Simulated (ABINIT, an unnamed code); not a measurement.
## CsH (Fm-3m): elastic constants by linear response

Aim: elastic and dielectric response of CsH (Fm-3m).

Main program and level: ABINIT 10.8.3; DFT LDA, scalar-relativistic, plane waves, PseudoDojo norm-conserving pseudopotentials.

This is a report of a sequence of runs, with most program output left out.

The database entry behind the starting cell differs from later determinations by our own check (0.1 to 0.3 % short, probably kX units), so it need not match the best structure at ambient conditions.

**1. Set-up**

It takes space group Fm-3m (No. 225, cubic). Conventional cell: a = 6.094 Å, b = 6.094 Å, c = 6.094 Å, α = 90.00°, β = 90.00°, γ = 90.00°. Cs has 6 H at 3.05 Å nearest. Nearest to H lie 6 Cs at 3.05 Å. Farther neighbours are not listed.

**2. Relaxation**

The harmonic expansion needs vanishing forces, and a free crystal bears no stress, so cell and atoms are brought to rest. Stress is more sensitive to the basis than forces are: the last 3 Ha under the cutoff are smoothed with ecutsm.

The starting cell comes from a relaxation made beforehand in the unnamed code (LDA, PseudoDojo NC).

Contents of relax.abi:

```
# relaxation
ionmov 2
optcell 2
dilatmx 1.08
ntime 40
tolmxf 1.0d-05
tolvrs 1.0d-14
prtwf 0
prtden 0
chksymtnons 0

# basis, mesh and filling
ecut 39.0
ecutsm 3.0
ngkpt 6 6 6
nshiftk 1
shiftk 0.0 0.0 0.0
istwfk *1
occopt 1
nband 5
nstep 100
diemac 9.0
prtebands 0
prtgsr 0
useylm 1

# cell and atoms
acell 3*1.0 Angstrom
rprim 
    -3.04717251 0.0 3.04717251
    0.0 3.04717251 3.04717251
    -3.04717251 3.04717251 0.0
ntypat 2
znucl 55 1
natom 2
typat 1 2
xred 
    0.0 0.0 0.0
    0.5 0.5 0.5
pp_dirpath "./pseudo"
pseudos "Cs.upf, H.upf"
```

Launch:

```console
OMP_NUM_THREADS=1 mpirun -n 2 abinit relax.abi > relax.log
```

Little changed from the start: no atom moved by 0.005 Å and no cell edge by 0.1 %.

This step gave:

```yaml
volume_per_atom: 28.29 Å³
pressure: 0.001875 GPa
```

**3. Ground state**

The response is built on these wavefunctions, so the potential is converged far more tightly than an energy would need. The mesh is shifted off Γ, since shifted meshes converge sums over the zone faster. ecutsm smooths the kinetic energy at the cutoff, which the strain response needs since the basis changes with the cell.

Contents of gs.abi:

```
# ground state
tolvrs 1.0d-16
prtden 1
prtwf 1

# basis, mesh and filling
ecut 39.0
ecutsm 3.0
ngkpt 4 4 4
nshiftk 4
shiftk 
    0.5 0.5 0.5
    0.5 0.0 0.0
    0.0 0.5 0.0
    0.0 0.0 0.5
istwfk *1
occopt 1
nband 5
nstep 100
diemac 9.0
prtebands 0
prtgsr 0
useylm 1

# cell and atoms
acell 3*1.0 Angstrom
rprim 
    -3.047172512 0.0 3.047172512
    0.0 3.047172512 3.047172512
    -3.047172512 3.047172512 0.0
ntypat 2
znucl 55 1
natom 2
typat 1 2
xred 
    0.0 0.0 0.0
    0.5 0.5 0.5
pp_dirpath "./pseudo"
pseudos "Cs.upf, H.upf"
```

Launch:

```console
OMP_NUM_THREADS=1 mpirun -n 2 abinit gs.abi > gs.log
```

This step gave:

```yaml
pressure: -0.01423 GPa
```

The cell stands at -0.014 GPa, close enough for phonons.

**4. The gap at rest**

Empty bands on the ground state's density check that the gap assumed so far is there in this cell.

Contents of gap.abi:

```
# empty bands on the ground state's density
iscf -2
getden_filepath "gso_DEN"
tolwfr 1.0d-12
nbdbuf 2
prtwf 0

# basis, mesh and filling
ecut 39.0
ecutsm 3.0
ngkpt 6 6 6
nshiftk 1
shiftk 0.0 0.0 0.0
istwfk *1
occopt 1
nband 9
nstep 100
diemac 9.0
prtebands 0
prtgsr 0
useylm 1

# cell and atoms
acell 3*1.0 Angstrom
rprim 
    -3.047172512 0.0 3.047172512
    0.0 3.047172512 3.047172512
    -3.047172512 3.047172512 0.0
ntypat 2
znucl 55 1
natom 2
typat 1 2
xred 
    0.0 0.0 0.0
    0.5 0.5 0.5
pp_dirpath "./pseudo"
pseudos "Cs.upf, H.upf"
```

Launch:

```console
OMP_NUM_THREADS=1 mpirun -n 2 abinit gap.abi > gap.log
```

This step gave:

* gap on the k-mesh: 1.753 eV

In this cell the gap on the mesh is 1.8 eV, direct, so fixed occupations hold.

**5. Linear response at Γ**

The derivative of the wavefunctions by k comes first, since the response to a field is built on it; then the field and the displacements that symmetry doesn't supply are solved at q = 0. Strain perturbations add the elastic tensor; with an inversion centre the piezoelectric one vanishes.

It reads the wavefunctions written in step 3.

Contents of dfpt_gamma.abi:

```
ndtset 2

# common to the responses
getwfk_filepath "gso_WFK"
kptopt 2
nqpt 1
qpt 0.0 0.0 0.0
asr 0
chneut 0

# d/dk
rfelfd1 2
rfdir1 1 1 1
iscf1 -3
tolwfr1 1.0d-20

# displacements, field, strain
rfphon2 1
rfatpol2 1 2
rfdir2 1 1 1
rfelfd2 3
getddk2 1
rfstrs2 3
tolvrs2 1.0d-10
prtwf2 0

# basis, mesh and filling
ecut 39.0
ecutsm 3.0
ngkpt 4 4 4
nshiftk 4
shiftk 
    0.5 0.5 0.5
    0.5 0.0 0.0
    0.0 0.5 0.0
    0.0 0.0 0.5
istwfk *1
occopt 1
nband 5
nstep 100
diemac 9.0
prtebands 0
prtgsr 0
useylm 1

# cell and atoms
acell 3*1.0 Angstrom
rprim 
    -3.047172512 0.0 3.047172512
    0.0 3.047172512 3.047172512
    -3.047172512 3.047172512 0.0
ntypat 2
znucl 55 1
natom 2
typat 1 2
xred 
    0.0 0.0 0.0
    0.5 0.5 0.5
pp_dirpath "./pseudo"
pseudos "Cs.upf, H.upf"
```

Launch:

```console
OMP_NUM_THREADS=1 mpirun -n 2 abinit dfpt_gamma.abi > dfpt_gamma.log
```

Read from the output:

```
miss of the charge sum rule                                       : 0.02107 e
largest acoustic frequency at the zone centre before the sum rule : -0.09 cm⁻¹
highest optical zone-centre mode (no LO-TO term)                  : 454.1 cm⁻¹
lowest optical zone-centre mode                                   : 454.1 cm⁻¹
mean high-frequency dielectric constant                           : 3.492
largest Born charge in size (third of the trace)                  : 1.148 e
```

Born charge (rows field, columns displacement), before the sum rule (e), principal values of the symmetric part by kind of site:

```
atom  atoms with these values    low  middle   high   mean
 Cs1                        1   1.15    1.15   1.15   1.15
  H2                        1  -1.13   -1.13  -1.13  -1.13
```

In full for Cs1:

```
1.15 0.00 0.00
0.00 1.15 0.00
0.00 0.00 1.15
```

High-frequency dielectric tensor:

```
3.49 0.00 0.00
0.00 3.49 0.00
0.00 0.00 3.49
```

The acoustic modes at Γ come out as far as 0.1 cm⁻¹ from zero, where they should vanish, a small numerical error; the Born charges miss their sum rule by 0.021 e, which is fair.

**6. Modes with the sum rule**

anaddb reads the merged derivatives, imposes the acoustic sum rule and charge neutrality, and adds the LO-TO term along chosen directions. Relaxed-ion constants follow from the clamped ones, the internal strain and the force constants.

Contents of anaddb.abi:

```
ddb_filepath "gamma_DDB"
output_file "anaddb.abo"
outdata_prefix "anaddb"
asr 1
chneut 1
enunit 2
eivec 1
nph1l 1
qph1l 0.0 0.0 0.0 1.0
dieflag 3
nph2l 3
qph2l 
    1.0 0.0 0.0 0.0
    0.0 0.0 1.0 0.0
    1.0 1.0 1.0 0.0
elaflag 3
instrflag 1
```

Contents of mrgddb.in:

```
gamma_DDB
merged
2
dfpt_gammao_DS2_DDB
gso_DDB
```

Launch:

```console
mrgddb < mrgddb.in > mrgddb.log
OMP_NUM_THREADS=1 anaddb anaddb.abi > anaddb.log
```

This step gave:

```
mean static dielectric constant      : 8.948
highest mode moved by the LO-TO term : 727 cm⁻¹
```

No LO-TO term; unit eigenvectors of the mass-weighted matrix, from anaddb's displacements. Modes at Γ, with each element's share of the kinetic energy:

```
mode  frequency (cm⁻¹)  symmetry  Cs %  H %
   1               0.0  acoustic    99    1
   2               0.0  acoustic    99    1
   3               0.0  acoustic    99    1
   4             454.1       T1u     1   99
   5             454.1       T1u     1   99
   6             454.1       T1u     1   99
```

Displacements in mode 4 (454.1 cm⁻¹), the largest set to 1:
```
Cs1  0.00  0.00 -0.01
H2   0.00  0.00  1.00
```

Trace of the oscillator strength, degenerate modes summed. Lines of the infrared spectrum (strongest = 100):

```
position (cm⁻¹)  lines merged  IR intensity, relative
            454             3                     100
```

Static dielectric tensor (ions relaxed, fixed cell):

```
8.95 0.00 0.00
0.00 8.95 0.00
0.00 0.00 8.95
```

C, clamped ions (GPa):

```
33.50  1.10  1.10  0.00  0.00  0.00
 1.10 33.50  1.10  0.00  0.00  0.00
 1.10  1.10 33.50  0.00  0.00  0.00
 0.00  0.00  0.00  4.75  0.00  0.00
 0.00  0.00  0.00  0.00  4.75  0.00
 0.00  0.00  0.00  0.00  0.00  4.75
```

C, relaxed ions (GPa):

```
33.50  1.10  1.10  0.00  0.00  0.00
 1.10 33.50  1.10  0.00  0.00  0.00
 1.10  1.10 33.50  0.00  0.00  0.00
 0.00  0.00  0.00  4.75  0.00  0.00
 0.00  0.00  0.00  0.00  4.75  0.00
 0.00  0.00  0.00  0.00  0.00  4.75
```

The rule moves no optical mode by more than 0.1 cm⁻¹.

**7. Finite strains in the unnamed code**

Finite strains of the cell give the same constants by another road.

This step: DFT LDA, scalar-relativistic, plane waves, PseudoDojo norm-conserving pseudopotentials (unnamed code).

Contents of input.yaml:

```yaml
crystal:
  lattice:
    - [-3.0471725121, 0.0, 3.0471725121]
    - [0.0, 3.0471725121, 3.0471725121]
    - [-3.0471725121, 3.0471725121, 0.0]
  atoms:
    - { symbol: Cs, position: [0.0, 0.0, 0.0] }
    - { symbol: H, position: [0.5, 0.5, 0.5] }
kpoints:
  mp_grid: { grid: [6, 6, 6] }
hamiltonian:
  xc: lda
  pseudopotentials: { kind: nc, accuracy: standard }
scf:
  occupations: { method: fixed }
output:
  forces: true
  stress: true
  eigenvalues: true
basis:
  ecutwfc: 1061.244
elastic:
  mode: relaxed_ion
```

Launch:

```console
dft run input.yaml --threads 2 --pin off --max-ram 4096MiB --backend cpu --events-out ev --progress --plain --runs-dir out
```

The job ended after 30 s (2 threads; peak memory 0.38 GiB; 57 s of CPU time).

Numbers from this step:

- pressure: 0.003165 GPa
- gap on the k-mesh: 1.751 eV

The Voigt bulk modulus by finite strains is 11.98 GPa.

**8. The two compared**

The two runs side by side. Further quantities:

```
 quantity  ABINIT  unnamed
C11 (GPa)    33.5   33.69
C12 (GPa)     1.1    1.12
C13 (GPa)     1.1    1.12
C22 (GPa)    33.5   33.69
C23 (GPa)     1.1    1.12
C33 (GPa)    33.5   33.69
C44 (GPa)    4.75    4.73
C55 (GPa)    4.75    4.73
C66 (GPa)    4.75    4.73
```

**9. What came out**

| Item | Value |
| --- | --- |
| space group after relaxation | Fm-3m |
| volume per atom | 28.3 Å³ |
| highest optical zone-centre mode (no LO-TO term) | 454.1 cm⁻¹ |
| highest mode moved by the LO-TO term | 727 cm⁻¹ |
| mean high-frequency dielectric constant | 3.49 |
| largest Born charge in size (third of the trace) | 1.15 e |
| mean static dielectric constant | 8.95 |
| C11, C33, C44, C12 (relaxed ions) | 33.5, 33.5, 4.75, 1.1 GPa |
| imaginary optical modes at the zone centre (no q mesh in this session) | none |

What this shows: CsH (Fm-3m) has a bulk modulus of 11.9 GPa (Voigt mean, relaxed ions). With an inversion centre the piezoelectric tensor vanishes by symmetry. At the LDA level the optical modes of CsH (Fm-3m) at the zone centre (no LO-TO term) lie at 454 cm⁻¹. Along the directions run, the highest mode that the macroscopic field moves lies at 727 cm⁻¹. Lattice motion raises the mean dielectric constant from 3.492 to 8.948. Clamped and relaxed constants agree within 0.5 GPa. Strain response and finite strains agree within 0.6 % of the largest constant. The Lyddane-Sachs-Teller relation holds: (ωLO/ωTO)² is 2.56 and ε₀/ε∞ is 2.56. These are harmonic frequencies at zero temperature: anharmonic shifts and linewidths and thermal expansion are left out. Spin-orbit coupling is left out, which can matter for the heavy elements here.

[Host names and launcher messages were left out of these logs when they were recorded.]

[Logs are printed without paths, hosts, clocks, repeated set-up lines and the standing remarks that a program may print on its own settings, such as how far it seeks lower states.]

[Hosts, paths, dates, database ids (printed as entryN), source tags and the programs' standing remarks are cut or masked in the printed files.]
